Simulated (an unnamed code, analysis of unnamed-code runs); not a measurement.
Computed results, one entry a study.

### SiO2 (P3_121):Ga_Si (−1), core-level shifts

The cell holds 72 atoms: 23 Si, 48 O and 1 Ga. Cell: a = 10.042 Å, b = 10.042 Å, c = 11.019 Å, α = 90.0°, β = 90.0°, γ = 120.0°. It derives from SiO2 (space group P3_121). Nearest the centre at fractional (0.262, 0.262, 0.500): Ga10 at 0.10 Å, O16 at 1.77 Å, O4 at 1.78 Å, O14 at 1.88 Å, O9 at 1.89 Å, Si12 at 3.09 Å, Si2 at 3.10 Å, Si30 at 3.20 Å.

* method: plane-wave PAW DFT, PBE; single point of a charged defect supercell with a full core hole on one atom; PAW set soft_1 (and 1 further level or step)
* program: the unnamed code and analysis of the unnamed code runs 0.2.0
* settings of one run: cutoff 420 eV, 1×1×1 k-mesh, smearing width 0.01 eV, host energy dense -591.363 eV/atom, host miss at planned k 0.000591078 eV/atom, planned k 1x1x1 Gamma-centred, hole atom 29, distance 3.199 Å, PAW set soft 1, cell from the host's, relaxed in a run of its own
* cost: 7 runs, 2.1 min in all on 4 threads of Arm Neoverse V1, shared host (the runs of this entry)
* notes: One k-point samples the zone, so gaps and level spacings can miss the band edges. What this leaves open: sampling at the zone centre alone can move energies of charged and open-shell states by tenths of an eV or more in cells of this size; PBE makes the gap too small and tends to spread out bound carriers.
* shift of O 1s on O16, 1.8 Å from the centre: -1.54 eV
* shift of O 1s on O14, 1.9 Å from the centre: -1.51 eV
* shift of Si 2p on Si12, 3.1 Å from the centre: -0.70 eV
* shift of Si 2p on Si30, 3.2 Å from the centre: -0.68 eV

The largest shift is -1.54 eV, on O16: a lower binding energy, as for an atom that has gained charge or whose hole is screened by the defect's electrons. Total-energy differences hold the final-state screening. The far atom is only some ångströms off, so it stands for the bulk roughly; holes see their images.

[Hosts, paths, dates, database ids (printed as entryN), source tags and the programs' standing remarks are cut or masked in the printed files.]
